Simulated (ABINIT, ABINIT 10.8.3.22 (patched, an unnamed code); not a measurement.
**Quasiparticle gap of SiC (F-43m) in ABINIT**

Aim: the G0W0 gap of SiC (F-43m) on PBE, step by step.

Method: PBE and many-body steps on it, plane waves, in ABINIT 10.8.3.22 (patched build).

**The experiments to reproduce.**

- Gap 2.39 eV: band gap at cryogenic temperature; bulk crystal (literature value) (quoted in “Silicon carbide diodes for neutron detection”, 2020, arxiv:2009.14696).

- Gap 2.4 eV: Tauc optical (indirect) gap of annealed polycrystalline 3C-SiC; UV-VIS spectroscopic ellipsometry, Tauc analysis; film (CVD ultrathin polycrystalline film, annealed, about 5 nm grains) (“On-Demand CMOS-Compatible Fabrication of Ultrathin Self-Aligned SiC Nanowire Arrays”, 2018, pmc:6267454).

**1. Set-up**

Symmetry: F-43m, No. 216, cubic system. The conventional cell has a = 4.358 Å, b = 4.358 Å, c = 4.358 Å, α = 90.00°, β = 90.00°, γ = 90.00°. Nearest to Si lie 4 C at 1.89 Å. Nearest to C lie 4 Si at 1.89 Å. Farther neighbours are not listed.

Coordinates:

```cif
data_structure
_symmetry_space_group_name_H-M 'P 1'
_symmetry_Int_Tables_number 1
_cell_length_a 3.0816
_cell_length_b 3.0816
_cell_length_c 3.0816
_cell_angle_alpha 60.000
_cell_angle_beta 60.000
_cell_angle_gamma 60.000
_cell_volume 20.69
loop_
_atom_site_label
_atom_site_type_symbol
_atom_site_fract_x
_atom_site_fract_y
_atom_site_fract_z
_atom_site_occupancy
Si1 Si 0.00000 0.00000 0.00000 1
C2 C 0.25000 0.25000 0.25000 1
```

The cell and positions come from the Crystallography Open Database and are kept as given unless a step says otherwise.

**2. Ground state**

This step: ABINIT 10.8.3.22 (patched build); DFT, PBE, plane waves, norm-conserving pseudopotentials.

The ground-state density comes first.

run.abi reads:

```
acell 3*1.0 Angstrom
rprim 
  -0.000000000000 2.179000000000 2.179000000000
  2.179000000000 -0.000000000000 2.179000000000
  2.179000000000 2.179000000000 -0.000000000000
ntypat 2
znucl 14 6
natom 2
typat 1 2
xred 
  0.000000000000 0.000000000000 0.000000000000
  0.250000000000 0.250000000000 0.250000000000
pp_dirpath "pseudos"
pseudos "Si.upf, C.upf"
ecut 37
ngkpt 8 8 8
nshiftk 1
shiftk 0 0 0
kptopt 1
chksymbreak 0
nband 9
occopt 1
tolvrs 1e-10
nstep 60
prtwf 0
optforces 0
optstress 0
indata_prefix "in"
outdata_prefix "out"
tmpdata_prefix "tmp"
```

The run is started by

```console
> abinit run.abi > log
```

Numbers of over 12 decimals in the logs are rounded to 6 here.

The program printed:

```text
.Version 10.8.3.22 of ABINIT. v10.8.2 released Aug 2026.

 Symmetries : space group F-4 3 m (#216); Bravais cF (face-center cubic)
================================================================================
 Values of the parameters that define the memory need of the present run
     intxc =       0    ionmov =       0      iscf =       7    lmnmax =       6
     lnmax =       6     mgfft =      32  mpssoang =       3    mqgrid =    3001
     natom =       2  nloc_mem =       1    nspden =       1   nspinor =       1
    nsppol =       1      nsym =      24    n1xccc =    2501    ntypat =       2
    occopt =       1   xclevel =       2
-    mband =           9        mffmem =           1         mkmem =          29
       mpw =        1514          nfft =       32768          nkpt =          29
================================================================================
  Rough estimation (10% accuracy) of disk space for files :
================================================================================

--------------------------------------------------------------------------------
------------- Echo of variables that govern the present computation ------------
--------------------------------------------------------------------------------
 -outvars: echo values of preprocessed input variables --------
            acell      1.8897261259E+00  1.8897261259E+00  1.8897261259E+00 Bohr

      chksymbreak           0
             ecut      3.70000000E+01 Hartree
-          fftalg         112

              ixc     -101130
              kpt      0.00000000E+00  0.00000000E+00  0.00000000E+00
                       1.25000000E-01  0.00000000E+00  0.00000000E+00
                       2.50000000E-01  0.00000000E+00  0.00000000E+00
                       3.75000000E-01  0.00000000E+00  0.00000000E+00
                       5.00000000E-01  0.00000000E+00  0.00000000E+00
                       1.25000000E-01  1.25000000E-01  0.00000000E+00
                       2.50000000E-01  1.25000000E-01  0.00000000E+00
                       3.75000000E-01  1.25000000E-01  0.00000000E+00
                       5.00000000E-01  1.25000000E-01  0.00000000E+00
   [... 18 further rows ...]
                      -3.75000000E-01  5.00000000E-01  1.25000000E-01
                      -2.50000000E-01  5.00000000E-01  2.50000000E-01
         kptrlatt        8    0    0      0    8    0      0    0    8
          kptrlen      4.65866071E+01
P           mkmem          29
            natom           2
            nband           9
            ngfft          32      32      32
             nkpt          29
            nstep          60
             nsym          24
           ntypat           2
              occ      2.000000  2.000000  2.000000  2.000000  0.000000  0.000000
[...]
optforces           0
        optstress           0
            prtwf           0
            rprim     -0.0000000000E+00  2.1790000000E+00  2.1790000000E+00
[...]
spgroup         216

           tolvrs      1.00000000E-10

             xred      0.0000000000E+00  0.0000000000E+00  0.0000000000E+00
[...]
znucl       14.00000    6.00000

================================================================================

 chkinp: Checking input parameters for consistency.

================================================================================
== DATASET  1 ==================================================================
-   mpi_nproc: 1, omp_nthreads: -1 (-1 if OMP is not activated)

--- !DatasetInfo
iteration_state: {dtset: 1, }
dimensions: {natom: 2, nkpt: 29, mband: 9, nsppol: 1, nspinor: 1, nspden: 1, mpw: 1514, }
cutoff_energies: {ecut:  37.0, pawecutdg:  -1.0, }
electrons: {nelect:   8.00000000E+00, charge:   0.00000000E+00, occopt:   1.00000000E+00, tsmear:   1.00000000E-02, }

 Real(R)+Recip(G) space primitive vectors, cartesian coordinates (Bohr,Bohr^-1):
 R(1)=  0.0000000  4.1177132  4.1177132  G(1)= -0.1214266  0.1214266  0.1214266
 R(2)=  4.1177132  0.0000000  4.1177132  G(2)=  0.1214266 -0.1214266  0.1214266
 R(3)=  4.1177132  4.1177132  0.0000000  G(3)=  0.1214266  0.1214266 -0.1214266
 Unit cell volume ucvol=  1.3963629E+02 bohr^3
 Angles (23,13,12)=  6.00000000E+01  6.00000000E+01  6.00000000E+01 degrees

 getcut: wavevector=  0.0000  0.0000  0.0000  ngfft=  32  32  32
         ecut(hartree)=     37.000   => boxcut(ratio)=   2.00684

--- Pseudopotential description ------------------------------------------------
- Si Generated using ONCVPSP code by D. R. Hamann
- 14.00000   4.00000  171031                  znucl, zion, pspdat
12 -101130 2 -1 1510                          pspcod,pspxc,lmax,lloc,mmax
     nproj     2     2     2
  pspatm : epsatm=    9.34321561
         --- l  ekb(1:nproj) -->
[...]
pspatm: atomic psp has been read  and splines computed

- C Generated using ONCVPSP code by D. R. Hamann
-  6.00000   4.00000  171031                  znucl, zion, pspdat
12 -101130 1 -1 1248                          pspcod,pspxc,lmax,lloc,mmax
     nproj     2     2     0
  pspatm : epsatm=    4.31346680
         --- l  ekb(1:nproj) -->
[...]
1   -4.199961   -0.877517
 pspatm: atomic psp has been read  and splines computed

   1.09253459E+02                                ecore*ucvol(ha*bohr**3)
--------------------------------------------------------------------------------

_setup2: Arith. and geom. avg. npw (full set) are    1500.803    1500.779

================================================================================

--- !BeginCycle
iteration_state: {dtset: 1, }
solver: {iscf: 7, nstep: 60, nline: 4, wfoptalg: 0, }
tolerances: {tolvrs: 1.00E-10, }

     iter   Etot(hartree)      deltaE(h)  residm     vres2
 ETOT  1  -10.168909568532    -1.017E+01 1.492E-01 3.560E+02
 ETOT  2  -10.231491617092    -6.258E-02 4.611E-03 1.493E+02
 ETOT  3  -10.269767516249    -3.828E-02 1.428E-01 1.358E-01
 ETOT  4  -10.269786963279    -1.945E-05 4.462E-02 3.686E-03
 ETOT  5  -10.269787210627    -2.473E-07 7.191E-05 1.612E-04
 ETOT  6  -10.269787226935    -1.631E-08 1.202E-03 9.974E-07
 ETOT  7  -10.269787227057    -1.217E-10 5.882E-03 9.720E-09
 ETOT  8  -10.269787227058    -8.828E-13 2.099E-03 2.203E-10
 ETOT  9  -10.269787227058    -1.013E-13 3.861E-03 3.480E-12

 At SCF step    9       vres2   =  3.48E-12 < tolvrs=  1.00E-10 =>converged.

--- !ResultsGS
iteration_state: {dtset: 1, }
comment   : Summary of ground state results
lattice_vectors:
- [ -0.0000000,   4.1177132,   4.1177132, ]
- [  4.1177132,  -0.0000000,   4.1177132, ]
- [  4.1177132,   4.1177132,  -0.0000000, ]
lattice_lengths: [   5.82333,    5.82333,    5.82333, ]
lattice_angles: [ 60.000,  60.000,  60.000, ] # degrees, (23, 13, 12)
lattice_volume:   1.3963629E+02
convergence: {deltae: -1.013E-13, res2:  3.480E-12, residm:  3.861E-03, diffor:  0.000E+00, }
etotal    :  -1.02697872E+01
entropy   :   0.00000000E+00
fermie    :   2.51183540E-01
cartesian_stress_tensor: null
pressure_GPa: null
xred      :
- [  0.0000E+00,   0.0000E+00,   0.0000E+00, Si]
- [  2.5000E-01,   2.5000E-01,   2.5000E-01,  C]
cartesian_forces: null
force_length_stats: {min: null, max: null, mean: null, }

 Integrated electronic density in atomic spheres:
 ------------------------------------------------
 Atom  Sphere_radius  Integrated_density
    1        2.00000          1.92719290
    2        2.00000          4.23371404
================================================================================

 ----iterations are completed or convergence reached----

 Mean square residual over all n,k,spin=   14.795E-06; max=  38.608E-04
 reduced coordinates (array xred) for    2 atoms
       0.000000000000      0.000000000000      0.000000000000
       0.250000000000      0.250000000000      0.250000000000
 rms dE/dt=  0.0000E+00; max dE/dt=  0.0000E+00; dE/dt below (all hartree)
    1       0.000000000000      0.000000000000      0.000000000000
    2       0.000000000000      0.000000000000      0.000000000000

 cartesian coordinates (angstrom) at end:
    1      0.000000     0.000000     0.000000
    2      1.089500     1.089500     1.089500
 length scales=  1.889726125908  1.889726125908  1.889726125908 bohr
              =  1.000000000000  1.000000000000  1.000000000000 angstroms
 prteigrs : about to open file out_EIG
 Fermi (or HOMO) energy (hartree) =   0.25118   Average Vxc (hartree)=  -0.41495
 Eigenvalues (hartree) for nkpt=  29  k points:
 kpt#   1, nband=  9, wtk=  0.00195, kpt=  0.0000  0.0000  0.0000 (reduced coord)
  -0.31511    0.25118    0.25118    0.25118    0.47989    0.51987    0.51987    0.51987
   0.78510
 prteigrs : prtvol=0 or 1, do not print more k-points.

--- !EnergyTerms
iteration_state     : {dtset: 1, }
comment             : Components of total free energy in Hartree
kinetic             :  5.89032805913912E+00
hartree             :  1.16700143504622E+00
xc                  : -3.77898474893226E+00
Ewald energy        : -1.04656108775139E+01
psp_core            :  7.82414532507906E-01
local_psp           : -4.12559242220317E+00
non_local_psp       :  2.60656794897906E-01
total_energy        : -1.02697872270582E+01
total_energy_eV     : -2.79455146899522E+02
band_energy         :  2.75566795094478E-01

== END DATASET(S) ==============================================================
================================================================================

 -outvars: echo values of variables after computation  --------
           etotal     -1.0269787227E+01
            nband           9
             nkpt          29
          spgroup         216
 [... the other variables as echoed above ...]

 Calculation completed.
```

Run time: 8.3 s. Hardware: 1 MPI rank of Arm Neoverse V2, shared host; peak memory 0.07 GiB.

Numbers from this step:

```
total energy               : -279.4551 eV
gap                        : 1.361 eV
k of the valence top       : 0, 0, 0
k of the conduction bottom : 0.5, 0.5, 0
least direct gap           : 4.553 eV
```

The gap is indirect, with the least direct gap 3.19 eV higher.

(Part 1 of 3 ends here.)

[Paths, hosts, dates, memory and timing lines, banners, echoed tables and standing remarks are left out of the program output.]

[Logs are printed without paths, hosts, clocks, repeated set-up lines and the standing remarks that a program may print on its own settings, such as how far it seeks lower states.]

[Runs of the session that timed out or met a known fault of the program may be left out.]

[Hosts, paths, dates, database ids (printed as entryN), source tags and the programs' standing remarks are cut or masked in the printed files.]

[G0W0 gaps are taken among the corrected bands and points alone; a level outside them can change the order at an edge.]

[Where the unnamed code stands beside ABINIT at settings called matched, ABINIT's density can come from a denser mesh and the files from another edition; pairs whose starting gaps differed by over 0.03 eV were left out, so agreement reads better than it is.]
